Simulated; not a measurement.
**Cost against accuracy in the optics of MnH2O2 (model structure)**

Aim: to see which settings the spectrum of MnH2O2 (model structure) depends on, and what each costs. The structure is a model built here, which may or may not match a known phase.

Main program and level: unnamed code; DFT, PBE+U, plane-wave PAW, default files, scalar-relativistic, independent-particle optical response without local fields.

Report form: the programs' logs are mostly left out.

### Step 1. The structure

The cell holds 5 atoms: 1 Mn, 2 O and 2 H. Its edges and angles: a = 3.131 Å, b = 3.131 Å, c = 31.711 Å, α = 90.0°, β = 90.0°, γ = 60.0°. All Mg replaced by Mn in a single layer of MgH2O2. Vacuum lies along c. The height across the vacuum is the one that the program set for its solve, not the one typed.

### Step 2. Relaxation

Spectra hang on bond lengths, so the cell is first brought to its minimum.

This step: DFT, PBE+U, plane-wave PAW, default files, scalar-relativistic, relaxation.

input.yaml reads:

```yaml
crystal:
  lattice:
    - [3.13108537, 0.0, 0.0]
    - [1.56554269, 2.71159947, 0.0]
    - [0.0, 0.0, 19.9770838]
  atoms:
    - { symbol: Mn, position: [0.3333, 0.3333, 0.5], spin: 4.0 }
    - { symbol: O, position: [0.0, 0.0, 0.5520372] }
    - { symbol: O, position: [0.6666, 0.6666, 0.4479628] }
    - { symbol: H, position: [0.9717, 0.9717, 0.5990063] }
    - { symbol: H, position: [0.6949, 0.6949, 0.4009937] }
  periodic: [true, true, false]
magnetization:
  spin_polarized: true
kpoints:
  mp_grid: { grid: [10, 10, 1] }
scf:
  occupations: { method: fermi_dirac, width: 0.05 }
hamiltonian:
  xc: pbe
  pseudopotentials: { kind: paw }
  hubbard: [{ species: Mn, l: d, u_eff: 3.9 }]
output:
  forces: true
  stress: true
relax:
  f_tol: 0.02
  max_steps: 50
  cell: {}
```

Command:

```sh
$ dft run input.yaml --threads 4 --pin off --max-ram 8192MiB --backend cpu --events-out ev --progress --plain --runs-dir out
```

Run time: 50 s. Hardware: 4 threads of Intel Xeon Platinum 8488C (Sapphire Rapids), shared host; peak memory 0.98 GiB; 3.1 min of CPU time.

With the open boundary the program solves in a cell lengthened to 31.7 Å along the normal; volumes below are of that cell.

Step by step:

| step | energy less that of the first step (eV) | largest force component (eV/Å) | volume (Å³) |
| --- | --- | --- | --- |
| 1 | 0.0000 | 0.8582 | 269.24 |
| 2 | -0.3789 | 0.3617 | 286.83 |
| 3 | -0.4659 | 0.1962 | 304.51 |
| 4 | -0.4694 | 0.0498 | 307.26 |
| 5 | -0.4701 | 0.0181 | 307.26 |
| 6 | -0.4709 | 0.0860 | 307.14 |
| 7 | -0.4710 | 0.0003 | 307.24 |
| 8* | -0.5340 | 0.0097 | 307.24 |
| 9 | -0.5373 | 0.0058 | 313.11 |
| 10 | -0.5354 | 0.0014 | 316.25 |
| 11 | -0.5360 | 0.0002 | 315.66 |
| 12* | -0.5428 | 0.0015 | 315.66 |
| 12* | -0.5428 | 0.0015 | 315.66 |

Relaxation steps marked * repeat the geometry before them on a plane-wave basis chosen anew for their cell, so energy and pressure can jump there.

Forces are held to the 4 operations that the run works with; a distortion that breaks them can't arise in this run.

| cell as run | before | after | change |
| --- | --- | --- | --- |
| a (Å) | 3.131 | 3.390 | +8.3 % |
| b (Å) | 3.131 | 3.390 | +8.3 % |

The atoms that moved most (Å, along periodic axes as changes of fractional coordinates times the final cell, across vacuum about the mean position):

| atom | dx | dy | dz | length |
| --- | --- | --- | --- | --- |
| H4 | 0.144 | 0.083 | 0.057 | 0.176 |
| H5 | -0.144 | -0.083 | -0.057 | 0.176 |
| O2 | 0.000 | 0.000 | 0.029 | 0.029 |
| O3 | 0.000 | 0.000 | -0.029 | 0.029 |

The relaxation ends with a largest force component of 0.0015 eV/Å.

### Step 3. Spectrum

With the density converged, the vertical transitions are summed over the zone.

This step: DFT, PBE+U, plane-wave PAW, default files, scalar-relativistic, independent-particle optical response without local fields.

input.yaml reads:

```yaml
crystal:
  lattice:
    - [3.3903245684, 9.85044e-05, 0.0]
    - [1.6952475969, 2.936057948, 0.0]
    - [0.0, 0.0, 19.07]
  atoms:
    - { symbol: Mn, position: [0.3333, 0.3333, 0.5], spin: 4.0 }
    - { symbol: O, position: [-2.66132e-05, -2.66132e-05, 0.5560137069] }
    - { symbol: O, position: [0.6666266132, 0.6666266132, 0.4439862931] }
    - { symbol: H, position: [0.9999685207, 0.9999685207, 0.6067094346] }
    - { symbol: H, position: [0.6666314793, 0.6666314793, 0.3932905654] }
magnetization:
  spin_polarized: true
kpoints:
  mp_grid: { grid: [9, 9, 1] }
scf:
  occupations: { method: gaussian, width: 0.02 }
hamiltonian:
  xc: pbe
  pseudopotentials: { kind: paw }
  hubbard: [{ species: Mn, l: d, u_eff: 3.9 }]
output:
  optics:
    e_range: [0, 20]
    de: 0.05
    sigma: 0.1
    nscf_kmesh: { grid: [12, 12, 1] }
    bands: { spectra_wanted_up_to: 20 }
```

Elapsed: 36 s, on 4 threads; peak memory 1.9 GiB.

Read-outs, printed or worked out from the files:

```
magnetization                                         : 5.000 μB
absolute magnetization                                : 5.000 μB
site moments                                          : 4.314, 0.02409, 0.02409, 0.003072, 0.003072 μB
static polarisability along x                         : 0.8886 Å
onset (0.5 % absorbance, or the direct gap if higher) : 3.488 eV
strongest absorbance peak                             : 13.21 eV
peak absorbance                                       : 7.796 %
least direct gap on the mesh                          : 1.538 eV
bands summed                                          : 82
spectra valid up to                                   : 25.87 eV
program's estimate of the k-sum error in Im epsilon   : 0.11 %
electrons in the f-sum                                : 13.66
```

The absorbance of the free sheet, E ∥ x or y has structure finer than the step of the table below, so its rows give means over 0.5 eV, whole bins alone (the curve runs from 0 to 20 eV). Peaks (eV: height): 8.25: 5.65, 8.70: 6.00, 12.00: 6.80, 13.20: 7.79, 17.90: 5.19.

The absorbance of the free sheet, E ∥ x or y by photon energy; means over each step:

photon energy (eV), absorbance of the free sheet, E ∥ x or y (%) and a bar:
```
      1.0       0.00 
      1.5       0.01 
      2.0       0.13 #
      2.5       0.42 ##
      3.0       0.34 ##
      3.5       0.74 ###
      4.0       1.45 #######
      4.5       1.15 #####
      5.0       1.05 #####
      5.5       1.40 ######
      6.0       1.48 #######
      6.5       2.59 ############
      7.0       3.73 #################
      7.5       4.18 ###################
      8.0       5.17 #######################
      8.5       4.96 #######################
      9.0       5.46 #########################
      9.5       3.56 ################
     10.0       3.58 ################
     10.5       3.41 ###############
     11.0       4.81 ######################
     11.5       5.43 #########################
     12.0       6.61 ##############################
     12.5       6.40 #############################
     13.0       5.99 ###########################
     13.5       6.25 ############################
     14.0       5.85 ###########################
     14.5       6.16 ############################
     15.0       5.45 #########################
     15.5       5.48 #########################
     16.0       4.50 ####################
     16.5       4.36 ####################
     17.0       4.06 ##################
     17.5       4.39 ####################
     18.0       4.60 #####################
     18.5       4.47 ####################
     19.0       4.18 ###################
     19.5       3.70 #################
```

### Step 4. Open boundary along the normal

Images of the sheet along the normal can still act on each other, so their distance or their coupling is changed.

Changes to input.yaml since step 3:

```diff
@@ -11,2 +11,3 @@
     - { symbol: H, position: [0.6666314793, 0.6666314793, 0.3932905654] }
+  periodic: [true, true, false]
 magnetization:
```

The job ended after 84 s (4 threads; peak memory 2.9 GiB).

This step gave:

```
static polarisability along x                         : 0.8884 Å
onset (0.5 % absorbance, or the direct gap if higher) : 3.475 eV
strongest absorbance peak                             : 12.71 eV
peak absorbance                                       : 7.143 %
least direct gap on the mesh                          : 1.540 eV
bands summed                                          : 116
spectra valid up to                                   : 25.80 eV
electrons in the f-sum                                : 13.60
```

The absorbance of the free sheet has structure finer than the step of the table below, so its rows give means over 0.5 eV, whole bins alone (the curve runs from 0 to 20 eV). Peaks (eV: height): base run 8.25: 5.65, 8.70: 6.00, 12.00: 6.80, 13.20: 7.79, 17.90: 5.19; open boundary along the normal 8.25: 6.02, 8.70: 5.60, 11.80: 6.70, 12.70: 7.14, 14.05: 6.89, 17.95: 4.97.

The runs together. Absorbance of the free sheet against photon energy; means over each step:

| photon energy (eV) | base run (%) | open boundary along the normal (%) |
| --- | --- | --- |
| 1.0 | 0 | 0 |
| 1.5 | 0.0119 | 0.0117 |
| 2.0 | 0.130 | 0.132 |
| 2.5 | 0.419 | 0.413 |
| 3.0 | 0.342 | 0.338 |
| 3.5 | 0.739 | 0.767 |
| 4.0 | 1.45 | 1.43 |
| 4.5 | 1.15 | 1.12 |
| 5.0 | 1.05 | 1.02 |
| 5.5 | 1.40 | 1.53 |
| 6.0 | 1.48 | 1.61 |
| 6.5 | 2.59 | 2.26 |
| 7.0 | 3.73 | 3.75 |
| 7.5 | 4.18 | 4.24 |
| 8.0 | 5.17 | 5.32 |
| 8.5 | 4.96 | 5.19 |
| 9.0 | 5.46 | 4.97 |
| 9.5 | 3.56 | 3.56 |
| 10.0 | 3.58 | 3.63 |
| 10.5 | 3.41 | 3.83 |
| 11.0 | 4.81 | 4.48 |
| 11.5 | 5.43 | 5.57 |
| 12.0 | 6.61 | 6.39 |
| 12.5 | 6.40 | 6.34 |
| 13.0 | 5.99 | 6.42 |
| 13.5 | 6.25 | 5.70 |
| 14.0 | 5.85 | 6.40 |
| 14.5 | 6.16 | 5.92 |
| 15.0 | 5.45 | 5.52 |
| 15.5 | 5.48 | 5.13 |
| 16.0 | 4.50 | 4.73 |
| 16.5 | 4.36 | 4.45 |
| 17.0 | 4.06 | 4.14 |
| 17.5 | 4.39 | 4.32 |
| 18.0 | 4.60 | 4.63 |
| 18.5 | 4.47 | 4.56 |
| 19.0 | 4.18 | 3.96 |
| 19.5 | 3.70 | 3.70 |

The static polarisability hardly moves (0.8886 to 0.8884 Å), the least direct gap stays at 1.54 eV, the onset goes from 3.49 to 3.47 eV and the strongest peak goes from 13.2 to 12.7 eV, at 2.3 times the base run's time.

### Step 5. Line width, 0.2 eV

The broadening is typed; it stands in for lifetimes and for the finite mesh, and it sets peak heights.

Changes to input.yaml since step 4:

```diff
@@ -11,3 +11,2 @@
     - { symbol: H, position: [0.6666314793, 0.6666314793, 0.3932905654] }
-  periodic: [true, true, false]
 magnetization:
@@ -26,3 +25,3 @@
     de: 0.05
-    sigma: 0.1
+    sigma: 0.2
     nscf_kmesh: { grid: [12, 12, 1] }
```

It took 37 s on 4 threads; peak memory 2 GiB; 2.4 min of CPU time.

This step gave:

```
static polarisability along x                         : 0.8890 Å
onset (0.5 % absorbance, or the direct gap if higher) : 3.425 eV
strongest absorbance peak                             : 13.24 eV
peak absorbance                                       : 6.799 %
least direct gap on the mesh                          : 1.538 eV
bands summed                                          : 83
spectra valid up to                                   : 25.76 eV
program's estimate of the k-sum error in Im epsilon   : 0.05 %
electrons in the f-sum                                : 13.73
```

The absorbance of the free sheet has structure finer than the step of the table below, so its rows give means over 0.5 eV, whole bins alone (the curve runs from 0 to 20 eV). Peaks (eV: height): base run 8.25: 5.65, 8.70: 6.00, 12.00: 6.80, 13.20: 7.79, 17.90: 5.19; line width, 0.2 eV 8.85: 5.65, 11.90: 6.67, 13.25: 6.79, 17.85: 4.82.

The runs together. The absorbance of the free sheet by photon energy; means over each step:

| photon energy (eV) | base run (%) | line width, 0.2 eV (%) |
| --- | --- | --- |
| 1.0 | 0 | 2.3e-5 |
| 1.5 | 0.0119 | 0.0137 |
| 2.0 | 0.130 | 0.141 |
| 2.5 | 0.419 | 0.400 |
| 3.0 | 0.342 | 0.346 |
| 3.5 | 0.739 | 0.752 |
| 4.0 | 1.45 | 1.42 |
| 4.5 | 1.15 | 1.15 |
| 5.0 | 1.05 | 1.08 |
| 5.5 | 1.40 | 1.38 |
| 6.0 | 1.48 | 1.51 |
| 6.5 | 2.59 | 2.62 |
| 7.0 | 3.73 | 3.68 |
| 7.5 | 4.18 | 4.19 |
| 8.0 | 5.17 | 5.10 |
| 8.5 | 4.96 | 5.01 |
| 9.0 | 5.46 | 5.36 |
| 9.5 | 3.56 | 3.69 |
| 10.0 | 3.58 | 3.52 |
| 10.5 | 3.41 | 3.49 |
| 11.0 | 4.81 | 4.74 |
| 11.5 | 5.43 | 5.49 |
| 12.0 | 6.61 | 6.58 |
| 12.5 | 6.40 | 6.32 |
| 13.0 | 5.99 | 6.01 |
| 13.5 | 6.25 | 6.28 |
| 14.0 | 5.85 | 5.88 |
| 14.5 | 6.16 | 6.09 |
| 15.0 | 5.45 | 5.51 |
| 15.5 | 5.48 | 5.44 |
| 16.0 | 4.50 | 4.55 |
| 16.5 | 4.36 | 4.33 |
| 17.0 | 4.06 | 4.10 |
| 17.5 | 4.39 | 4.42 |
| 18.0 | 4.60 | 4.58 |
| 18.5 | 4.47 | 4.44 |
| 19.0 | 4.18 | 4.18 |
| 19.5 | 3.70 | 3.72 |

The static polarisability stays at 0.889 Å, the least direct gap stays at 1.54 eV, the onset goes from 3.49 to 3.42 eV and the strongest peak stays at 13.2 eV, at about the same cost.

### Step 6. Cost and result

Times are for 4 threads of Intel Xeon Platinum 8488C (Sapphire Rapids), shared host. The runs compared:

| no. | run | strongest absorbance peak (eV) | onset (0.5 % absorbance, or the direct gap if higher) (eV) | static polarisability along x (Å) | least direct gap on the mesh (eV) | time | memory (GiB) |
| --- | --- | --- | --- | --- | --- | --- | --- |
| 1 | spectrum | 13.21 | 3.488 | 0.8886 | 1.538 | 36 s | 1.9 |
| 2 | open boundary along the normal | 12.71 | 3.475 | 0.8884 | 1.540 | 84 s | 2.9 |
| 3 | line width, 0.2 eV | 13.24 | 3.425 | 0.8890 | 1.538 | 37 s | 2.0 |

### Step 7. Results

| Quantity | Value |
| --- | --- |
| static polarisability along x | 0.889 Å |
| onset (0.5 % absorbance, or the direct gap if higher) | 3.49 eV |
| strongest absorbance peak | 13.2 eV |
| peak absorbance | 7.80 % |

**Reading.** The static polarisability changes by under 1 % in “line width, 0.2 eV” and “open boundary along the normal”. The absorbance passes 0.5 % only at 3.49 eV, 1.95 eV above the least direct gap: the lowest transitions are weak or forbidden for this polarisation, or few states take part. Excitons and phonon-assisted transitions are missing, and so are local fields. In the base run ε includes the program's bounded estimate of what the bands above those summed add. The magnetic state comes from one start and need not be the lowest. In the base run the cell is 19.1 Å high, and the in-plane polarisability is (ε − 1) times that height over 4π; a run in another cell uses its own height.

[Logs are printed without paths, hosts, clocks, repeated set-up lines and the standing remarks that a program may print on its own settings, such as how far it seeks lower states.]

[Hosts, paths, dates, database ids (printed as entryN), source tags and the programs' standing remarks are cut or masked in the printed files.]
